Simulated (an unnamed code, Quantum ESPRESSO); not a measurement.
**Rb2Te: band edges in two programs**

How far can the band-edge numbers of Rb2Te be trusted? Compute them twice, with different programs.

Method: DFT LDA, scalar-relativistic, plane waves, GBRV ultrasoft pseudopotentials, in the first sound run; inputs show where later runs differ, in Quantum ESPRESSO 7.5 and the unnamed code.

### 1. The structure

Symmetry: Fm-3m, No. 225, cubic system. Conventional cell: a = 8.261 Å, b = 8.261 Å, c = 8.261 Å, α = 90.00°, β = 90.00°, γ = 90.00°. Rb has 4 Te at 3.58 Å nearest. Nearest to Te lie 8 Rb at 3.58 Å. Farther neighbours and most contacts between anions are not listed.

Coordinates:

```cif
data_structure
_symmetry_space_group_name_H-M 'Fm-3m'
_symmetry_Int_Tables_number 225
_cell_length_a 8.2610
_cell_length_b 8.2610
_cell_length_c 8.2610
_cell_angle_alpha 90.000
_cell_angle_beta 90.000
_cell_angle_gamma 90.000
_cell_volume 563.77
loop_
_atom_site_label
_atom_site_type_symbol
_atom_site_symmetry_multiplicity
_atom_site_Wyckoff_symbol
_atom_site_fract_x
_atom_site_fract_y
_atom_site_fract_z
_atom_site_occupancy
Rb1 Rb 8 c 0.25000 0.75000 0.75000 1
Te1 Te 4 a 0.00000 0.00000 0.00000 1
```

### 2. Ground state, Quantum ESPRESSO

The self-consistent density of the unstrained cell, on which its band runs build.

The input, scf.in:

```
 &control
    calculation='scf',
    prefix='x',
    outdir='./tmp',
    pseudo_dir='./pseudo',
    tprnfor=.true.,
    tstress=.true.,
 /
 &system
    ibrav=0,
    nat=3,
    ntyp=2,
    ecutwfc=40.0,
    ecutrho=240.0,
    occupations='fixed',
    nbnd=14,
 /
 &electrons
    conv_thr=1.0d-12,
    mixing_beta=0.7,
    electron_maxstep=100,
 /
ATOMIC_SPECIES
 Rb     85.4678  Rb.upf
 Te    127.6000  Te.upf
CELL_PARAMETERS angstrom
     0.000000000    4.130512711    4.130512711
     4.130512711    0.000000000    4.130512711
     4.130512711    4.130512711    0.000000000
ATOMIC_POSITIONS crystal
 Rb     0.250000000   0.250000000   0.250000000
 Rb     0.750000000   0.750000000   0.750000000
 Te     0.000000000   0.000000000   0.000000000
K_POINTS automatic
 6 6 6 0 0 0
```

Run with:

```bash
OMP_NUM_THREADS=1 mpirun -n 4 pw.x -nk 4 -in scf.in > scf.out
```

The program printed:

```text
Program PWSCF v.7.5

     This program is part of the open-source Quantum ESPRESSO suite
     for quantum simulation of materials; please cite
         "P. Giannozzi et al., J. Phys.:Condens. Matter 21 395502 (2009);
         "P. Giannozzi et al., J. Phys.:Condens. Matter 29 465901 (2017);
         "P. Giannozzi et al., J. Chem. Phys. 152 154105 (2020);
     in publications or presentations arising from this work. More details at

     Message from routine setup:
     using ibrav=0 with symmetry is DISCOURAGED, use correct ibrav instead

     G-vector sticks info
     --------------------
     sticks:   dense  smooth     PW     G-vecs:    dense   smooth      PW
     Sum        2017    1345    379                59679    32647    5029

     Using Slab Decomposition

     bravais-lattice index     =            0
     lattice parameter (alat)  =      11.0387  a.u.
     unit-cell volume          =     951.1269 (a.u.)^3
     number of atoms/cell      =            3
     number of atomic types    =            2
     number of electrons       =        24.00
     number of Kohn-Sham states=           14
     kinetic-energy cutoff     =      40.0000  Ry
     charge density cutoff     =     240.0000  Ry
     scf convergence threshold =      1.0E-12
     mixing beta               =       0.7000
     number of iterations used =            8  plain     mixing
     Exchange-correlation= SLA  PZ   NOGX NOGC
                           (   1   1   0   0   0   0   0)

     celldm(1)=  11.038697  celldm(2)=   0.000000  celldm(3)=   0.000000
     celldm(4)=   0.000000  celldm(5)=   0.000000  celldm(6)=   0.000000

     crystal axes: (cart. coord. in units of alat)
               a(1) = (   0.000000   0.707107   0.707107 )
               a(2) = (   0.707107   0.000000   0.707107 )
               a(3) = (   0.707107   0.707107   0.000000 )

     reciprocal axes: (cart. coord. in units 2 pi/alat)
               b(1) = ( -0.707107  0.707107  0.707107 )
               b(2) = (  0.707107 -0.707107  0.707107 )
               b(3) = (  0.707107  0.707107 -0.707107 )

     PseudoPot. # 1 for Rb read from file:
     ./pseudo/Rb.upf
     Pseudo is Ultrasoft + core correction, Zval =  9.0
     Using radial grid of  881 points,  6 beta functions with:
                l(1) =   0
                l(2) =   0
                l(3) =   1
                l(4) =   1
                l(5) =   2
                l(6) =   2
     Q(r) pseudized with  8 coefficients,  rinner =    1.900   1.900   1.900
                                                       1.900   1.900

     PseudoPot. # 2 for Te read from file:
     ./pseudo/Te.upf
     Pseudo is Ultrasoft + core correction, Zval =  6.0
     Using radial grid of  891 points,  5 beta functions with:
                l(1) =   0
                l(2) =   0
                l(3) =   1
                l(4) =   1
                l(5) =   2
     Q(r) pseudized with  6 coefficients,  rinner =    1.800   1.800   1.800
                                                       1.800   1.800

     atomic species   valence    mass     pseudopotential
     Rb                9.00    85.46780     Rb( 1.00)
     Te                6.00   127.60000     Te( 1.00)

     48 Sym. Ops., with inversion, found

   Cartesian axes

     site n.     atom                  positions (alat units)
         1        Rb     tau(   1) = (   0.3535534   0.3535534   0.3535534  )
         2        Rb     tau(   2) = (   1.0606602   1.0606602   1.0606602  )
         3        Te     tau(   3) = (   0.0000000   0.0000000   0.0000000  )

     number of k points=    16
                       cart. coord. in units 2pi/alat
        k(    1) = (   0.0000000   0.0000000   0.0000000), wk =   0.0092593
        k(    2) = (   0.1178511   0.1178511  -0.1178511), wk =   0.0740741
        k(    3) = (   0.2357023   0.2357023  -0.2357023), wk =   0.0740741
        k(    4) = (  -0.3535534  -0.3535534   0.3535534), wk =   0.0370370
        k(    5) = (   0.2357023   0.0000000  -0.0000000), wk =   0.0555556
        k(    6) = (   0.3535534   0.1178511  -0.1178511), wk =   0.2222222
        k(    7) = (  -0.2357023  -0.4714045   0.4714045), wk =   0.2222222
        k(    8) = (  -0.1178511  -0.3535534   0.3535534), wk =   0.2222222
        k(    9) = (   0.0000000  -0.2357023   0.2357023), wk =   0.1111111
        k(   10) = (   0.4714045   0.0000000  -0.0000000), wk =   0.0555556
        k(   11) = (  -0.1178511  -0.5892557   0.5892557), wk =   0.2222222
        k(   12) = (  -0.0000000  -0.4714045   0.4714045), wk =   0.1111111
        k(   13) = (  -0.7071068   0.0000000   0.0000000), wk =   0.0277778
        k(   14) = (  -0.2357023  -0.4714045   0.7071068), wk =   0.2222222
        k(   15) = (  -0.1178511  -0.3535534   0.5892557), wk =   0.2222222
        k(   16) = (  -0.7071068   0.2357023   0.0000000), wk =   0.1111111

     Dense  grid:    59679 G-vectors     FFT dimensions: (  60,  60,  60)

     Smooth grid:    32647 G-vectors     FFT dimensions: (  45,  45,  45)

     Initial potential from superposition of free atoms

     starting charge      22.9911, renormalised to      24.0000

     negative rho (up, down):  1.312E-01 0.000E+00
     Starting wfcs are   24 randomized atomic wfcs

     per-process dynamical memory:    47.5 Mb

     Self-consistent Calculation

     iteration #  1     ecut=    40.00 Ry     beta= 0.70
     Davidson diagonalization with overlap
     ethr =  1.00E-02,  avg # of iterations =  2.2

     negative rho (up, down):  1.236E-01 0.000E+00

     total energy              =    -133.17837704 Ry
     estimated scf accuracy    <       0.32043621 Ry

     iteration #  2     ecut=    40.00 Ry     beta= 0.70
     Davidson diagonalization with overlap
     ethr =  1.34E-03,  avg # of iterations =  2.6

     negative rho (up, down):  1.260E-01 0.000E+00

     total energy              =    -133.27134676 Ry
     estimated scf accuracy    <       0.09488843 Ry

     iteration #  3     ecut=    40.00 Ry     beta= 0.70
     Davidson diagonalization with overlap
     ethr =  3.95E-04,  avg # of iterations =  2.0

     negative rho (up, down):  1.268E-01 0.000E+00

     total energy              =    -133.29151481 Ry
     estimated scf accuracy    <       0.00110218 Ry

     iteration #  4     ecut=    40.00 Ry     beta= 0.70
     Davidson diagonalization with overlap
     ethr =  4.59E-06,  avg # of iterations =  6.3

     negative rho (up, down):  1.265E-01 0.000E+00

     total energy              =    -133.29189721 Ry
     estimated scf accuracy    <       0.00017832 Ry

     iteration #  5     ecut=    40.00 Ry     beta= 0.70
     Davidson diagonalization with overlap
     ethr =  7.43E-07,  avg # of iterations =  2.3

     negative rho (up, down):  1.263E-01 0.000E+00

     total energy              =    -133.29194102 Ry
     estimated scf accuracy    <       0.00000241 Ry

     iteration #  6     ecut=    40.00 Ry     beta= 0.70
     Davidson diagonalization with overlap
     ethr =  1.00E-08,  avg # of iterations =  5.1

     negative rho (up, down):  1.262E-01 0.000E+00

     total energy              =    -133.29194446 Ry
     estimated scf accuracy    <       0.00000012 Ry

     iteration #  7     ecut=    40.00 Ry     beta= 0.70
     Davidson diagonalization with overlap
     ethr =  5.17E-10,  avg # of iterations =  3.6

     negative rho (up, down):  1.261E-01 0.000E+00

     total energy              =    -133.29194447 Ry
     estimated scf accuracy    <       0.00000004 Ry

     iteration #  8     ecut=    40.00 Ry     beta= 0.70
     Davidson diagonalization with overlap
     ethr =  1.57E-10,  avg # of iterations =  2.1

     negative rho (up, down):  1.261E-01 0.000E+00

     total energy              =    -133.29194448 Ry
     estimated scf accuracy    <          3.2E-10 Ry

     iteration #  9     ecut=    40.00 Ry     beta= 0.70
     Davidson diagonalization with overlap
     ethr =  1.34E-12,  avg # of iterations =  4.9

     negative rho (up, down):  1.261E-01 0.000E+00

     total energy              =    -133.29194448 Ry
     estimated scf accuracy    <          3.4E-11 Ry

     iteration # 10     ecut=    40.00 Ry     beta= 0.70
     Davidson diagonalization with overlap
     ethr =  1.42E-13,  avg # of iterations =  2.6

     negative rho (up, down):  1.261E-01 0.000E+00

     total energy              =    -133.29194448 Ry
     estimated scf accuracy    <          6.5E-12 Ry

     iteration # 11     ecut=    40.00 Ry     beta= 0.70
     Davidson diagonalization with overlap
     ethr =  1.00E-13,  avg # of iterations =  2.0

     negative rho (up, down):  1.261E-01 0.000E+00

     total energy              =    -133.29194448 Ry
     estimated scf accuracy    <          1.0E-12 Ry

     iteration # 12     ecut=    40.00 Ry     beta= 0.70
     Davidson diagonalization with overlap
     ethr =  1.00E-13,  avg # of iterations =  1.0

     negative rho (up, down):  1.261E-01 0.000E+00

     End of self-consistent calculation

          k = 0.0000 0.0000 0.0000 (  4015 PWs)   bands (ev):

   -23.5937 -23.5346  -7.8343  -7.8343  -7.8343  -7.5850  -7.5850  -7.5850
    -6.1014   2.3213   2.3213   2.3213   4.4497   6.8348

          k = 0.1179 0.1179-0.1179 (  4047 PWs)   bands (ev):

   -23.5895 -23.5384  -7.8331  -7.8203  -7.8203  -7.6586  -7.6043  -7.6043
    -6.0077   2.1431   2.3665   2.3665   5.0073   6.8993

          k = 0.2357 0.2357-0.2357 (  4068 PWs)   bands (ev):

   -23.5784 -23.5488  -7.8751  -7.7803  -7.7803  -7.7362  -7.6548  -7.6548
    -5.8476   1.9740   2.4599   2.4599   5.9438   7.0976

          k =-0.3536-0.3536 0.3536 (  4092 PWs)   bands (ev):

   -23.5635 -23.5634  -7.9211  -7.7412  -7.7286  -7.7286  -7.7117  -7.7117
    -5.7776   1.9438   2.5080   2.5080   6.4945   6.6906

          k = 0.2357 0.0000-0.0000 (  4056 PWs)   bands (ev):

   -23.5885 -23.5393  -7.8528  -7.8528  -7.7558  -7.7507  -7.5742  -7.5742
    -5.9826   2.0527   2.4037   2.4037   5.1870   6.6981

          k = 0.3536 0.1179-0.1179 (  4051 PWs)   bands (ev):

   -23.5806 -23.5465  -7.9174  -7.8512  -7.8325  -7.6827  -7.5979  -7.5847
    -5.8565   1.9305   2.4453   2.4905   5.9095   6.6511

          k =-0.2357-0.4714 0.4714 (  4050 PWs)   bands (ev):

   -23.5683 -23.5584  -8.0013  -7.8282  -7.8126  -7.6577  -7.6297  -7.6143
    -5.7661   1.9829   2.4024   2.5412   6.1115   6.7989

          k =-0.1179-0.3536 0.3536 (  4063 PWs)   bands (ev):

   -23.5720 -23.5549  -7.9837  -7.8148  -7.7454  -7.7192  -7.6946  -7.5708
    -5.7862   2.0157   2.3857   2.5025   6.1429   6.8258

          k = 0.0000-0.2357 0.2357 (  4059 PWs)   bands (ev):

   -23.5834 -23.5440  -7.8976  -7.7806  -7.7634  -7.7588  -7.6677  -7.5639
    -5.9012   2.0247   2.4128   2.4146   5.6669   6.8914

          k = 0.4714 0.0000-0.0000 (  4056 PWs)   bands (ev):

   -23.5781 -23.5486  -8.0254  -7.8889  -7.8889  -7.5928  -7.5527  -7.5527
    -5.8001   1.7740   2.5643   2.5643   5.7661   7.0579

          k =-0.1179-0.5893 0.5893 (  4072 PWs)   bands (ev):

   -23.5717 -23.5547  -8.1040  -7.8886  -7.8812  -7.5726  -7.5653  -7.5359
    -5.7402   1.8222   2.5104   2.6081   5.6102   6.7854

          k =-0.0000-0.4714 0.4714 (  4087 PWs)   bands (ev):

   -23.5632 -23.5632  -8.0885  -7.8646  -7.8284  -7.6355  -7.6173  -7.5255
    -5.7350   2.0830   2.2575   2.5769   5.7574   6.9348

          k =-0.7071 0.0000 0.0000 (  4088 PWs)   bands (ev):

   -23.5730 -23.5533  -8.1452  -7.9066  -7.9066  -7.5420  -7.5420  -7.5081
    -5.7259   1.7002   2.6417   2.6417   5.4342   6.5069

          k =-0.2357-0.4714 0.7071 (  4072 PWs)   bands (ev):

   -23.5732 -23.5535  -8.0338  -7.8885  -7.8042  -7.6563  -7.6037  -7.5436
    -5.7736   1.9415   2.4046   2.5534   5.8807   7.0768

          k =-0.1179-0.3536 0.5893 (  4066 PWs)   bands (ev):

   -23.5632 -23.5632  -8.0845  -7.9056  -7.7347  -7.7306  -7.5550  -7.5494
    -5.7350   2.0979   2.2274   2.5934   5.7619   7.0925

          k =-0.7071 0.2357 0.0000 (  4086 PWs)   bands (ev):

   -23.5681 -23.5582  -8.1284  -7.9266  -7.8195  -7.6374  -7.5337  -7.5164
    -5.7218   1.9193   2.3850   2.6344   5.5531   6.8355

     highest occupied, lowest unoccupied level (ev):     2.6417    4.4497

!    total energy              =    -133.29194448 Ry
     estimated scf accuracy    <          3.7E-13 Ry

     The total energy is the sum of the following terms:
     one-electron contribution =     -36.93758645 Ry
     hartree contribution      =      24.78210080 Ry
     xc contribution           =     -40.58098503 Ry
     ewald contribution        =     -80.55547380 Ry

     convergence has been achieved in  12 iterations

     negative rho (up, down):  1.261E-01 0.000E+00

     Forces acting on atoms (cartesian axes, Ry/au):

     atom    1 type  1   force =    -0.00000000   -0.00000000    0.00000000
     atom    2 type  1   force =     0.00000000    0.00000000   -0.00000000
     atom    3 type  2   force =     0.00000000    0.00000000    0.00000000

     Total force =     0.000000     Total SCF correction =     0.000000

     Computing stress (Cartesian axis) and pressure

     negative rho (up, down):  1.261E-01 0.000E+00
          total   stress  (Ry/bohr**3)                   (kbar)     P=       -0.00
  -0.00000003   0.00000000   0.00000000           -0.00        0.00        0.00
   0.00000000  -0.00000003   0.00000000            0.00       -0.00        0.00
   0.00000000   0.00000000  -0.00000003            0.00        0.00       -0.00

     Writing all to output data dir ./tmp/x.save/ :
     XML data file, charge density, pseudopotentials, collected wavefunctions

   JOB DONE.
```

Run time: 7.6 s. Hardware: 4 MPI ranks of Arm Neoverse V2, shared host; peak memory 0.15 GiB; 30 s of CPU time.

This step gave:

```
free energy                  : -1813.5293 eV
energy per atom              : -604.5098 eV
volume per atom              : 46.98 Å³
pressure                     : 0 GPa
gap on the ground-state mesh : 1.808 eV
```

At this level the gap is 1.81 eV on the k-mesh of the self-consistent run, which can miss the band edges.

(Continued in part 2 of 4.)

[Launcher and loader lines and one remark on files are left out of these logs.]

[Logs are printed without paths, hosts, clocks, repeated set-up lines and the standing remarks that a program may print on its own settings, such as how far it seeks lower states.]

[Hosts, paths, dates, database ids (printed as entryN), source tags and the programs' standing remarks are cut or masked in the printed files.]
